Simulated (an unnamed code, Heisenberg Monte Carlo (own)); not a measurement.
# BaMn2Sb2: checking a spin model with pencil and paper

Task: from a short table of exchange couplings for BaMn2Sb2, derive the molecular field and what follows from it.

Calculated with the unnamed code; PBEsol; plane-wave spin-polarised DFT, collinear, PAW, exchange couplings from one run's states; PAW set soft_1.

**What experiment says.**

For BaMn2Sb2, tetragonal ThCr2Si2-type (Sn-flux crystal, 3 T), “Antiferromagnetism in semiconducting SrMn2Sb2 and BaMn2Sb2 single crystals” (2017, arxiv:1710.05976) gives, by derivative of magnetic susceptibility: ordering temperature (Neel temperature) 450 ± 5 K [from the peak in the susceptibility derivative; linear extrapolation of chi_c suggests …].

In doubt: couplings from runs with rigid moments are approximate, which bears on exchange couplings and what follows from them.

### Step 1. The starting structure

Symmetry: I4/mmm, No. 139, tetragonal system. The conventional cell has a = 4.530 Å, b = 4.530 Å, c = 12.944 Å, α = 90.00°, β = 90.00°, γ = 90.00°. Nearest to Ba lie 8 Sb at 3.66 Å and 8 Mn at 3.95 Å. Mn has 4 Sb at 2.70 Å and 4 Mn at 3.20 Å and 4 Ba at 3.95 Å nearest. Sb has 4 Mn at 2.70 Å and 1 Sb at 3.53 Å and 4 Ba at 3.66 Å nearest. Farther neighbours are not listed.

### Step 2. Given

input.yaml

```yaml
crystal:
  lattice:
    - [-2.265153, 2.265153, 6.471912]
    - [2.265153, -2.265153, 6.471912]
    - [2.265153, 2.265153, -6.471912]
  atoms:
    - { symbol: Ba, position: [0.0, 0.0, 0.0] }
    - { symbol: Mn, position: [0.75, 0.25, 0.5], spin: 3.6 }
    - { symbol: Mn, position: [0.25, 0.75, 0.5], spin: -3.6 }
    - { symbol: Sb, position: [0.636233, 0.636233, 0.0] }
    - { symbol: Sb, position: [0.363767, 0.363767, 0.0] }
magnetization:
  spin_polarized: true
kpoints:
  mp_grid: { grid: [12, 12, 12] }
  band_path:
    path:
      - [0.0, 0.0, 0.0]
      - [0.0, 0.0, 0.5]
      - [0.25, 0.25, 0.25]
      - [0.0, 0.5, 0.0]
      - [0.0, 0.0, 0.0]
      - [0.5, 0.5, -0.5]
      - [0.280624562, 0.719375438, -0.280624562]
    npoints: 11
hamiltonian:
  xc: pbesol
  pseudopotentials: { kind: paw, paw: { folder: soft_1 }, xc_functional: pbe }
scf:
  occupations: { method: fermi_dirac, width: 0.1 }
  lower_state_search: "off"
output:
  write_bands: true
  eigenstates:
    nscf_kmesh: { grid: [12, 12, 12] }
    top_band: c70
    exchange_couplings: { magnetic: [{ species: Mn }] }
checkpoint:
  read: ground.run
```

Command:

```bash
$ dft run input.yaml --threads 4 --pin off --max-ram 8192MiB --backend cpu --events-out ev --progress --plain --runs-dir out
```

Numbers of over 12 decimals in the logs are rounded to 6 here.

Log:

```text
[...]
k-point 0 ↑: bands = [... 31 lower, 8.4775, 10.1655, 10.1655, 10.5119, 10.9278, 11.0926, 11.6634, 12.6983, ... 8 higher]
  k-point 1 ↑: bands = [... 31 lower, 8.4980, 9.8804, 9.9038, 10.5721, 11.1138, 11.1568, 11.6802, 12.3092, ... 8 higher]
  k-point 2 ↑: bands = [... 31 lower, 8.4989, 9.4592, 9.4903, 10.6209, 11.1702, 11.3332, 11.7239, 11.9721, ... 8 higher]
  k-point 162 ↓: bands = [... 31 lower, 9.0239, 9.4647, 10.2767, 10.2767, 10.7772, 10.8041, 11.6712, 12.2117, ... 8 higher]
[key lines of the parts left out:]
SCF converged after 3 iterations
Magnetization: -0.0000 μB (35.0000 up, 35.0000 down)
Free energy (F): -26418.260856 eV
Fermi energy:    10.696469 eV
```

Elapsed: 6.5 min, on 4 threads of Arm Neoverse V1, shared host; peak memory 2.6 GiB; 26 min of CPU time.

No rotation is typed; constrained moments failed or did not fit here, and the run fell back to rigid ones.

This run about the antiferromagnetic state, at rigid moments, gave the couplings below. The convention is E = −Σ J_ij e_i·e_j over ordered pairs of unit vectors, so every pair counts twice and J > 0 favours parallel moments. The Mn atoms that carry the moments see the same couplings, so one of them stands for all; s is +1 for neighbours whose moment is parallel in this state and −1 for opposed ones.

| distance (Å) | neighbours z | s | J (meV) |
| --- | --- | --- | --- |
| 3.20 | 4 | -1 | -34.4 |
| 4.53 | 4 | +1 | -9.73 |
| 6.41 | 4 | +1 | -0.8 |
| 6.47 | 2 | -1 | 0.497 |
| 7.16 | 8 | -1 | 0.593 |
| 7.22 | 8 | +1 | 0.891 |
| 7.90 | 4 | -1 | 0.284 |
| 7.90 | 4 | -1 | -1.88 |

Shells beyond 7.90 Å are left out: from this cut on the running sum stays, over the next shells, within 2.5 % of the sum out to 11.6 Å, so closeness to the program's value is partly built in; the exercise shows the formula.

### Step 3. Mean-field temperature

In mean field each spin sees h = 2 J₀ m along its own direction, with J₀ = Σ z s J (the 2 comes from counting each pair twice). For classical unit spins m = coth x − 1/x with x = h/k_BT, which is x/3 for small x, so order sets in at k_BT = 2 J₀/3.

| distance (Å) | z × s × J | term (meV) | running J₀ (meV) | 2 J₀/3k_B (K) |
| --- | --- | --- | --- | --- |
| 3.20 | 4 × (-1) × (-34.4) | 138 | 138 | 1065 |
| 4.53 | 4 × (+1) × (-9.73) | -38.9 | 98.7 | 763 |
| 6.41 | 4 × (+1) × (-0.8) | -3.2 | 95.5 | 739 |
| 6.47 | 2 × (-1) × (0.497) | -0.994 | 94.5 | 731 |
| 7.16 | 8 × (-1) × (0.593) | -4.74 | 89.7 | 694 |
| 7.22 | 8 × (+1) × (0.891) | 7.13 | 96.9 | 749 |
| 7.90 | 4 × (-1) × (0.284) | -1.14 | 95.7 | 741 |
| 7.90 | 4 × (-1) × (-1.88) | 7.52 | 103 | 799 |

With k_B = 0.08617 meV/K: T = 2 × 103.3 / (3 × 0.08617) = 799 K. The program, summing all shells, gives 801 K.

### Step 4. Energies of other orders

The energy of a collinear order is −Σ z s J a spin, with the signs s of that order. Summed by program over every pair out to 11.6 Å, against the free energies of self-consistent runs at a smearing of 0.1 eV (meV a magnetic atom, above «antiferro +−»; q in fractions of the reciprocal vectors of the smallest cell):

| typed order | from the couplings | self-consistent | largest moment (μB) |
| --- | --- | --- | --- |
| antiferro q=(1/2,1/2,1/2) +−−+ | 23.4 | 18.9 | 3.62 |
| antiferro q=(0,0,1/2) +−+− | 56.4 | 88.4 | 3.62 |
| ferro ++ | 273 | 207 | 3.57 |
| antiferro q=(1/2,1/2,1/2) +−+− | 284 | 230 | 3.57 |

### Step 5. What came out

| Item | Value |
| --- | --- |
| J₀ from the table | 103 meV |
| mean-field temperature by hand | 799 K |
| mean-field temperature of the program | 801 K |

In words: The table gives J₀ = 103 meV and a mean-field temperature of 799 K, 0.25 % from the program's value. Summed by distance, the neighbours at 3.20 Å support the order most, with 138 meV. The negative terms, 5 of 8, work against the order and lower J₀ by 49.0 meV together. The couplings miss the energies of the other orders by up to 36 %; leaving out the last 1 Å of pairs moves the sums by up to 1.76 meV. Fluctuations lower the estimate: 348 K by Tyablikov, 406 K by Monte Carlo (own code), smoothed heat-capacity peak and 449 K by its susceptibility peak, against 801 K in mean field.

To bear in mind: The temperatures are classical; quantum spins would order higher, so which level comes nearest to experiment can rest on a cancellation. On simple test lattices, Monte Carlo cells of this size put the heat-capacity peak about 5 % under the transition. In sibling runs with other settings (strain; 6 of 6 at rigid moments) the mean-field temperature, where this order stays the lowest by its couplings, runs from 722 to 803 K. This exercise is set only for crystals whose listed pairs give the program's mean-field value within 4 %, so that agreement is no test of the method. Temperatures are for classical spins of fixed length. Couplings at rigid moments can miss size and sign. The cell is a computed entry of a database, at its computed volume; whether it is the phase that this substance takes at low temperature was not checked, so the results belong to this structure alone. The program's own search for lower states was off in the run that this rests on.

Comparison with the measured values:

| quantity | measured | mean field, by hand | Tyablikov | Monte Carlo (own code), smoothed heat-capacity peak | its susceptibility peak |
| --- | --- | --- | --- | --- | --- |
| ordering temperature (K) | 450 | 799 (+77.5 %) | 348 (-22.6 %) | 406 (-9.7 %) | 449 (-0.1 %) |

Measured values from arxiv:1710.05976 (2017).

How well it matches: For the ordering temperature, of the levels listed nearest comes its susceptibility peak (-0.1 %) and farthest mean field, by hand (+77.5 %). No cell relaxation is part of this session.

[Logs and program files are shortened in this print: banners, set-up blocks, solver, clock and traceback lines can be left out without a mark of their own.]

[Logs are printed without paths, hosts, clocks, repeated set-up lines and the standing remarks that a program may print on its own settings, such as how far it seeks lower states.]

[Hosts, paths, dates, database ids (printed as entryN), source tags and the programs' standing remarks are cut or masked in the printed files.]

[Where a cell is said to come from a database of computed structures, the database is the Materials Project.]
